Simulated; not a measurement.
# RbScS2: optical spectrum from first principles, part 2 of 2

What colour and refractive index does RbScS2 have at this level of theory?

DFT, PBE, plane-wave PAW, default files, scalar-relativistic, independent-particle optical response without local fields.

So far. Step 2 (Ground state and bands): There is a gap, 1.73 eV on the path, so no carriers' term is needed. The cell is left with a pressure of 1.4 GPa and forces up to 0.02 eV/Å, as it stands unrelaxed at this level.

## Step 3: Spectrum

With the density converged, the vertical transitions are summed over the zone.

This step: DFT, PBE, plane-wave PAW, default files, scalar-relativistic, independent-particle optical response without local fields.

input.yaml

```yaml
crystal:
  lattice:
    - [1.91495, 1.105596898, 7.552]
    - [-1.91495, 1.105596898, 7.552]
    - [0.0, -2.211193796, 7.552]
  atoms:
    - { symbol: Rb, position: [0.0, 0.0, 0.0] }
    - { symbol: Sc, position: [0.5, 0.5, 0.5] }
    - { symbol: S, position: [0.77189, 0.77189, 0.77189] }
    - { symbol: S, position: [0.22811, 0.22811, 0.22811] }
kpoints:
  mp_grid: { grid: [7, 7, 7] }
scf:
  occupations: { method: fixed }
hamiltonian:
  xc: pbe
  pseudopotentials: { kind: paw }
output:
  optics:
    e_range: [0, 22]
    de: 0.05
    sigma: 0.15
    nscf_kmesh: { grid: [10, 10, 10] }
    bands: { spectra_wanted_up_to: 22 }
```

On the command line:

```console
$ dft run input.yaml --threads 4 --pin off --max-ram 8192MiB --backend cpu --events-out ev --progress --plain --runs-dir out
```

Numbers of over 12 decimals in the logs are rounded to 6 here.

Output:

```text
[...]
Crystal: 4 atoms, lattice volume = 95.933 Å³
Basis set: ecut = 420 eV, 1885 PW (Γ), FFT grids on a1−a3, a2−a3, a3
Bands: 20, of which v1, the nominal top of the filled ones, is band 16 counted from 1 (15 counted from 0)
Symmetry: 12 space group operations
[...]
k-points: 44 of 343
[...]
SCF iter   1: F=—  HF=-7214.184009 eV  |F-HF|=—  |Δ(HF+E_count)|=         —  Δρ=7.65e-4  dr2=9.20e-4  ethr=1.77e-3  ⟨swp⟩=4.9  Hψ=4011  notcnv=0  defer=61
[...]
SCF iter   8: F=-7214.183773 eV  HF=-7214.183773 eV  |F-HF|=2.73e-12  |Δ(HF+E_count)|=  1.86e-10  Δρ=7.46e-8  dr2=5.32e-12  ethr=1.00e-12  ⟨swp⟩=4.3  Hψ=4141  notcnv=0
SCF 1 converged in 8 iterations: F = -7214.183773 eV  dr2 = 5.32e-12
[...]
NSCF: frozen V_eff on 116 k-points
[...]
output.optics: what the bands over the 66 summed would add to eps1, eps2 and the energy-loss function is held between a lower and an upper bound (6 Lanczos steps). eps1, eps2 and their loss function (loss_summed_bands) are given on every row as the summed bands alone make them. Along an axis, on a row where the two bounds hold the loss function to about 1 % of the greater of itself and 0.5 % of |1/eps|, its cell (loss_completed) is given, with the completed eps1 and eps2 that it is formed of (a cell that is left empty reads nan in the table and null in the record). The two bounds hold it so along every axis on all 441 rows up to 22.000 eV. [rest of the remark cut]
SCF converged after 8 iterations
Free energy (F): -7214.183773 eV
[...]
Internal energy: -7214.183773 eV  (E = F + TS)
E sigma→0 (E₀):  -7214.183773 eV
Fermi energy:    6.461890 eV
[...]
--- Band table (eV; the first three rows and the last of 44) ---
  k-point 0: bands = [... 12 lower, 4.7173, 6.1170, 6.4619, 6.4619, 8.9445, 8.9445, 9.0390, 10.0625]
  k-point 1: bands = [... 12 lower, 4.7666, 5.5566, 6.1254, 6.1597, 8.9041, 9.2695, 9.3600, 10.3850]
  k-point 2: bands = [... 12 lower, 4.4846, 4.8720, 5.6675, 5.8343, 8.6893, 9.6912, 9.8487, 10.3867]
  k-point 43: bands = [... 12 lower, 4.7857, 5.6546, 5.7685, 6.1216, 8.8538, 9.2672, 9.6611, 10.2765]
```

It took 32 s on 4 threads of Intel Xeon Platinum 8488C (Sapphire Rapids), shared host; peak memory 2 GiB; 2.1 min of CPU time.

Read-outs, printed or worked out from the files:

- electronic dielectric constant ε∞, mean over x, y and z (by symmetry where fewer were run): 6.375
- absorption onset, first axis (α over 10⁴ cm⁻¹, or the direct gap if that lies higher): 2.483 eV
- main peak of Im epsilon, first axis: 2.935 eV
- photocurrent from vertical transitions in a film 500 nm thick on a perfect mirror (two passes), AM1.5G, no front reflection, all carriers collected: 6.413 mA/cm²
- least direct gap on the mesh: 2.483 eV
- bands summed: 66
- spectra valid up to: 29.32 eV
- program's estimate of the k-sum error in Im epsilon: 0.15 %
- electrons in the f-sum: 25.78

The Im ε has structure finer than the step of the table below, so its rows give means over 1 eV, whole bins alone (the curve runs from 0 to 22 eV). Peaks (eV: height): E ∥ x or y 3.0: 11.1, 4.7: 8.44, 7.5: 5.18; E ∥ z 4.8: 9.06, 7.6: 7.20, 18.5: 2.04.

The Im ε by photon energy; means over each step:

| photon energy (eV) | E ∥ x or y | E ∥ z |
| --- | --- | --- |
| 1 | 0 | 0 |
| 2 | 0.141 | 0.0310 |
| 3 | 7.66 | 3.40 |
| 4 | 4.91 | 3.83 |
| 5 | 7.31 | 6.90 |
| 6 | 5.41 | 4.89 |
| 7 | 2.93 | 5.15 |
| 8 | 3.42 | 5.83 |
| 9 | 3.07 | 3.05 |
| 10 | 2.67 | 2.70 |
| 11 | 2.23 | 2.32 |
| 12 | 2.01 | 1.92 |
| 13 | 1.67 | 1.36 |
| 14 | 1.41 | 1.01 |
| 15 | 1.75 | 0.963 |
| 16 | 1.37 | 0.721 |
| 17 | 1.22 | 1.21 |
| 18 | 1.19 | 1.47 |
| 19 | 0.771 | 1.36 |
| 20 | 0.490 | 0.620 |
| 21 | 0.507 | 0.610 |

Table of Re ε by photon energy:

| photon energy (eV) | E ∥ x or y | E ∥ z |
| --- | --- | --- |
| 0 | 6.67 | 5.79 |
| 1 | 7.02 | 6.00 |
| 2 | 8.78 | 6.95 |
| 3 | 6.64 | 7.68 |
| 4 | 6.68 | 6.48 |
| 5 | 2.06 | 2.70 |
| 6 | 0.261 | 2.08 |
| 7 | 1.91 | 3.22 |
| 8 | -0.142 | -0.922 |
| 9 | 0.818 | -0.357 |
| 10 | -0.115 | -0.218 |
| 11 | 0.396 | 0.251 |
| 12 | 0.351 | -0.211 |
| 13 | -0.0842 | -0.360 |
| 14 | 0.506 | 0.0103 |
| 15 | 0.157 | 0.143 |
| 16 | 0.358 | 0.510 |
| 17 | 0.300 | 0.770 |
| 18 | 0.0424 | 0.792 |
| 19 | -0.328 | -0.410 |
| 20 | 0.144 | 0.0199 |
| 21 | 0.286 | -0.0304 |
| 22 | 0.235 | 0.185 |

The reflectivity at normal incidence has structure finer than the step of the table below, so its rows give means over 1 eV, whole bins alone (the curve runs from 0 to 22 eV). Peaks (eV: height): E ∥ x or y 2.9: 38.4, 4.8: 33.5, 6.2: 38.2, 7.8: 30.3, 9.9: 24.0, 13.1: 20.6, 19.1: 30.2; E ∥ z 2.8: 27.5, 4.8: 34.3, 8.1: 37.8, 12.5: 26.7, 14.7: 14.5, 19.4: 33.9, 21.1: 20.0.

The reflectivity at normal incidence by photon energy; means over each step:

| photon energy (eV) | E ∥ x or y (%) | E ∥ z (%) |
| --- | --- | --- |
| 1 | 20.5 | 17.7 |
| 2 | 25.4 | 20.7 |
| 3 | 33.8 | 25.4 |
| 4 | 24.8 | 24.0 |
| 5 | 31.6 | 29.7 |
| 6 | 34.1 | 23.9 |
| 7 | 17.4 | 24.3 |
| 8 | 23.4 | 36.1 |
| 9 | 19.9 | 28.5 |
| 10 | 21.5 | 24.8 |
| 11 | 17.9 | 23.1 |
| 12 | 17.6 | 23.8 |
| 13 | 18.6 | 23.4 |
| 14 | 11.0 | 15.8 |
| 15 | 16.7 | 13.1 |
| 16 | 15.5 | 5.80 |
| 17 | 15.5 | 7.24 |
| 18 | 17.5 | 10.3 |
| 19 | 25.9 | 26.8 |
| 20 | 14.5 | 18.7 |
| 21 | 8.34 | 16.5 |

Table of refractive index n and extinction k by photon energy:

| photon energy (eV) | n, E ∥ x or y | k, E ∥ x or y | n, E ∥ z | k, E ∥ z |
| --- | --- | --- | --- | --- |
| 0 | 2.58 | 0 | 2.41 | 0 |
| 2 | 2.96 | 0 | 2.64 | 0 |
| 4 | 2.70 | 0.765 | 2.63 | 0.660 |
| 6 | 1.81 | 1.74 | 1.86 | 1.18 |
| 8 | 1.13 | 1.20 | 1.61 | 1.87 |
| 10 | 1.13 | 1.18 | 1.10 | 1.19 |
| 12 | 1.10 | 0.932 | 0.927 | 1.03 |
| 14 | 1.03 | 0.743 | 0.654 | 0.646 |
| 16 | 0.922 | 0.702 | 0.826 | 0.416 |
| 18 | 0.777 | 0.749 | 1.08 | 0.608 |
| 20 | 0.576 | 0.434 | 0.580 | 0.563 |
| 22 | 0.663 | 0.452 | 0.566 | 0.367 |

Values under 1 per cm are given as 1. Table of absorption coefficient by photon energy:

| photon energy (eV) | E ∥ x or y (1/cm) | E ∥ z (1/cm) |
| --- | --- | --- |
| 0.000 | 1 | 1 |
| 0.500 | 1 | 1 |
| 1.000 | 1 | 1 |
| 1.500 | 1 | 1 |
| 2.000 | 1 | 1 |
| 2.500 | 64989 | 20360 |
| 3.000 | 5.3e5 | 2.3e5 |
| 3.500 | 3.5e5 | 2.4e5 |
| 4.000 | 3.1e5 | 2.7e5 |
| 4.500 | 6.6e5 | 4.4e5 |
| 5.000 | 8.1e5 | 7.8e5 |
| 5.500 | 9.2e5 | 7.3e5 |
| 6.000 | 1.1e6 | 7.2e5 |
| 6.500 | 8.3e5 | 7.6e5 |
| 7.000 | 5.0e5 | 8.1e5 |
| 7.500 | 1.1e6 | 1.2e6 |
| 8.000 | 9.7e5 | 1.5e6 |
| 8.500 | 8.8e5 | 1.4e6 |
| 9.000 | 1.0e6 | 1.3e6 |
| 9.500 | 1.0e6 | 1.1e6 |
| 10.000 | 1.2e6 | 1.2e6 |
| 10.500 | 1.1e6 | 1.2e6 |
| 11.000 | 1.1e6 | 1.2e6 |
| 11.500 | 1.2e6 | 1.3e6 |
| 12.000 | 1.1e6 | 1.3e6 |
| 12.500 | 1.2e6 | 1.3e6 |
| 13.000 | 1.3e6 | 1.2e6 |
| 13.500 | 9.8e5 | 1.1e6 |
| 14.000 | 1.1e6 | 9.2e5 |
| 14.500 | 1.2e6 | 1.0e6 |
| 15.000 | 1.4e6 | 9.8e5 |
| 15.500 | 1.4e6 | 8.1e5 |
| 16.000 | 1.1e6 | 6.7e5 |
| 16.500 | 1.4e6 | 7.2e5 |
| 17.000 | 1.1e6 | 9.4e5 |
| 17.500 | 1.4e6 | 1.3e6 |
| 18.000 | 1.4e6 | 1.1e6 |
| 18.500 | 1.5e6 | 1.8e6 |
| 19.000 | 1.5e6 | 1.9e6 |
| 19.500 | 1.0e6 | 1.4e6 |
| 20.000 | 8.8e5 | 1.1e6 |
| 20.500 | 7.9e5 | 1.0e6 |
| 21.000 | 7.8e5 | 1.2e6 |
| 21.500 | 9.1e5 | 9.5e5 |
| 22.000 | 1.0e6 | 8.2e5 |

At chosen wavelengths:

| wavelength (nm) | n xy | k xy | R (%) xy | 1/α xy | n z | k z | R (%) z | 1/α z |
| --- | --- | --- | --- | --- | --- | --- | --- | --- |
| 1064 | 2.68 | 0.000 | 20.8 | over 1 mm | 2.47 | 0.000 | 17.9 | over 1 mm |
| 800 | 2.77 | 0.000 | 22.0 | over 1 mm | 2.52 | 0.000 | 18.7 | over 1 mm |
| 633 | 2.94 | 0.000 | 24.2 | over 1 mm | 2.62 | 0.000 | 20.1 | over 1 mm |
| 532 | 3.32 | 0.024 | 28.9 | 1.8 µm | 2.81 | 0.004 | 22.6 | 9.6 µm |
| 450 | 3.81 | 1.146 | 37.7 | 31 nm | 3.11 | 0.512 | 27.5 | 70 nm |
| 365 | 2.05 | 1.234 | 24.3 | 24 nm | 2.60 | 0.706 | 22.7 | 41 nm |
| 248 | 2.15 | 1.596 | 31.0 | 12 nm | 2.25 | 1.541 | 30.4 | 13 nm |

Rows near the edge hang on the gap, which this functional as a rule makes too small, and phonon-assisted absorption is left out.

Through 1 µm of it, D65 light comes out yellow (x = 0.493, y = 0.496; 46 % transmitted). A larger true gap would move the edge to shorter wavelengths and change the colour.

At 1064 nm the birefringence n(z) − n(x) is -0.210: the crystal is uniaxial negative at this level.

The f-sum over the summed bands holds 25.8 of the cell's 32 electrons outside the frozen cores, 12 of which lie in bands more than 12 eV below the Fermi level, whose transitions come at higher energies. Up to 22 eV the strength has a mean oscillator energy of 7.1 eV, well above the main peak, so higher transitions carry much of it.

## Step 4: Static response with local fields

A static field by perturbation theory: the induced potential is included, and the Born charges come with it.

This step: DFT, PBE, plane-wave PAW, default files, scalar-relativistic, static field response by perturbation theory with local fields.

Edit input.yaml of step 3 so:

```diff
@@ -17,8 +17,2 @@
   pseudopotentials: { kind: paw }
-output:
-  optics:
-    e_range: [0, 22]
-    de: 0.05
-    sigma: 0.15
-    nscf_kmesh: { grid: [10, 10, 10] }
-    bands: { spectra_wanted_up_to: 22 }
+dielectric: {}
```

Output:

```text
[...]
Crystal: 4 atoms, lattice volume = 95.933 Å³
Basis set: ecut = 420 eV, 1885 PW (Γ), exchange–correlation on 108×108×108 points (8 copies of the dense FFT grid, shifted against one another)
Bands: 20, of which v1, the nominal top of the filled ones, is band 16 counted from 1 (15 counted from 0)
Symmetry: 12 space group operations
k-points: 100 of 343 (irreducible under 2 space group operations, time reversal used)
[...]
SCF iter   1: F=—  HF=-7214.183955 eV  |F-HF|=—  |Δ(HF+E_count)|=         —  Δρ=7.59e-4  dr2=8.98e-4  ethr=1.77e-3  ⟨swp⟩=4.9  Hψ=9137  notcnv=0  defer=137
[...]
SCF iter   8: F=-7214.183721 eV  HF=-7214.183721 eV  |F-HF|=5.46e-12  |Δ(HF+E_count)|=  2.76e-10  Δρ=9.18e-8  dr2=9.47e-12  ethr=1.00e-12  ⟨swp⟩=5.3  Hψ=8065  notcnv=0
SCF 1 converged in 8 iterations: F = -7214.183721 eV  dr2 = 9.47e-12
[...]
DFPT response loops at Γ: preconditioner auto → Resta (q_TF=auto, 2.272 Å⁻¹)  ε∞=5.8 (no band partly filled); β = 1.00, the filter's whole step (`scf.mixing.beta` (0.50) is not read by the response loops at its default; to damp them type it under 1.00, their step now; it binds the ground state too); Broyden in place of MSR1
── the response to a field inside a basis, on 10×10×10 k-points: an SCF that follows is theirs, and a resumed run solves both again ──
Bands: 17, of which v1, the nominal top of the filled ones, is band 16 counted from 1 (15 counted from 0)
k-points: 110 of 1000
[...]
Eigensolver: Dense (110 Hₖ)
SCF iter   1: F=—  HF=-7214.179107 eV  |F-HF|=—  |Δ(HF+E_count)|=         —  Δρ=7.96e-5  dr2=2.39e-6  ethr=1.00e-1
[...]
SCF iter   3: F=-7214.179109 eV  HF=-7214.179109 eV  |F-HF|=1.69e-8  |Δ(HF+E_count)|=   6.68e-7  Δρ=1.09e-5  dr2=7.16e-8  ethr=1.34e-9
SCF 1 converged in 3 iterations: F = -7214.179109 eV  dr2 = 7.16e-8
[...]
SCF converged after 8 iterations
Free energy (F): -7214.183721 eV
[...]
Internal energy: -7214.183721 eV  (E = F + TS)
E sigma→0 (E₀):  -7214.183721 eV
Fermi energy:    6.461897 eV
[...]
--- Band table (eV; the first three rows and the last of 100) ---
  k-point 0: bands = [... 12 lower, 4.7173, 6.1170, 6.4619, 6.4619, 8.9445, 8.9445, 9.0390, 10.0625]
  k-point 1: bands = [... 12 lower, 4.7666, 5.5566, 6.1254, 6.1597, 8.9041, 9.2695, 9.3600, 10.3850]
  k-point 2: bands = [... 12 lower, 4.4846, 4.8720, 5.6675, 5.8343, 8.6893, 9.6912, 9.8487, 10.3867]
  k-point 99: bands = [... 12 lower, 4.7857, 5.6546, 5.7685, 6.1216, 8.8538, 9.2672, 9.6611, 10.2765]
--- Dielectric response (ions clamped): 3 representative field directions + reference, inside a basis on a mesh of 1000 k-points (Σ response iterations 15) ---
  ε∞ (high-frequency dielectric tensor):
        6.207819     0.000000     0.000000
       -0.000000     6.207819    -0.000000
        0.000000    -0.000000     4.578188
  Born effective charges Z* (e; rows j = field, columns β = displacement):
    site 0:
         1.02525   -0.00000   -0.00000
         0.00000    1.02525    0.00000
         0.00000    0.00000    2.04905
    site 1:
         4.46943    0.00000   -0.00000
        -0.00000    4.46943   -0.00000
         0.00000   -0.00000    1.58897
    site 2:
        -2.74734    0.00000    0.00000
        -0.00000   -2.74734   -0.00000
        -0.00000   -0.00000   -1.81901
    site 3:
        -2.74734    0.00000   -0.00000
        -0.00000   -2.74734   -0.00000
         0.00000   -0.00000   -1.81901
  Z* charge neutrality: 1.271e-3 e pre-enforcement
  solved inside a basis spanned on kpoints, on 10×10×10 k-points, its susceptibility summed on 12×12×12: ε∞ is read to err by 2.2e-2, Z* by 2.5e-2 e (field_mesh: kpoints solves on kpoints); Z* is corrected for what the basis lacks
```

The job ended after 41 s (4 threads; peak memory 1.3 GiB; 2.5 min of CPU time).

This step gave:

```
electronic dielectric constant ε∞, mean over x, y and z (by symmetry where fewer were run) : 5.665
```

ε∞ with local fields:

```
6.21 0.00 0.00
0.00 6.21 0.00
0.00 0.00 4.58
```

Diagonal elements. Born, by row:

| atom | Z*xx (e) | Z*yy (e) | Z*zz (e) |
| --- | --- | --- | --- |
| Rb1 | 1.025 | 1.025 | 2.049 |
| Sc2 | 4.469 | 4.469 | 1.589 |
| S3 | -2.747 | -2.747 | -1.819 |
| S4 | -2.747 | -2.747 | -1.819 |

Mean Born charges are Rb +1.37, Sc +3.51 and S -2.44, against formal valences of +1, +3 and -2. They are far from isotropic: Sc has +4.47, +4.47 and +1.59 along x, y and z.

## Step 5: Outcome

* gap on the path: 1.73 eV
* least direct gap on the path: 2.48 eV
* electronic dielectric constant ε∞, mean over x, y and z (by symmetry where fewer were run) (independent particles): 6.38
* absorption onset, first axis (α over 10⁴ cm⁻¹, or the direct gap if that lies higher): 2.48 eV
* main peak of Im epsilon, first axis: 2.94 eV
* photocurrent from vertical transitions in a film 500 nm thick on a perfect mirror (two passes), AM1.5G, no front reflection, all carriers collected: 6.41 mA/cm²
* electronic dielectric constant ε∞, mean over x, y and z (by symmetry where fewer were run) (static response with local fields): 5.66

What this shows: At this level (PBE, independent particles) RbScS2 has a mean ε∞ = 6.38 (5.66 with local fields) and n = 2.62 at 1550 nm (E ∥ x); absorption sets in near 2.5 eV, and Im ε peaks at 2.9 eV (E ∥ x). The gap is indirect (1.73 eV), so absorption without phonons can begin only at the direct gap of 2.48 eV. Lines 0.15 eV wide carry a tail of absorption under the direct gap, past the threshold already at 2.36 eV. Absorption passes 10⁴ cm⁻¹ from the direct gap on, 2.48 eV, inside the visible range. Distinct maxima of Im ε, read by a parabola through the highest points, lie at 2.94 eV (11), 4.64 eV (8.4), 6.02 eV (6.3) and 7.52 eV (5.2) for E ∥ x or y. The f-sum over the summed bands holds 25.8 of the cell's 32 electrons outside the frozen cores, 12 of which lie in bands more than 12 eV below the Fermi level, whose transitions come at higher energies. Up to 22 eV the strength has a mean oscillator energy of 7.1 eV, well above the main peak, so higher transitions carry much of it. Through 1 µm of it, D65 light comes out yellow (x = 0.493, y = 0.496; 46 % transmitted). A larger true gap would move the edge to shorter wavelengths and change the colour. At 1064 nm the birefringence n(z) − n(x) is -0.210: the crystal is uniaxial negative at this level. In the base spectrum excitons and phonon-assisted transitions are missing, and so are local fields; PBE gaps are as a rule too small, which pulls the onset down and ε∞ up. In the base run ε includes the program's bounded estimate of what the bands above those summed add.

[Logs are printed without paths, hosts, clocks, repeated set-up lines and the standing remarks that a program may print on its own settings, such as how far it seeks lower states.]

[Hosts, paths, dates, database ids (printed as entryN), source tags and the programs' standing remarks are cut or masked in the printed files.]
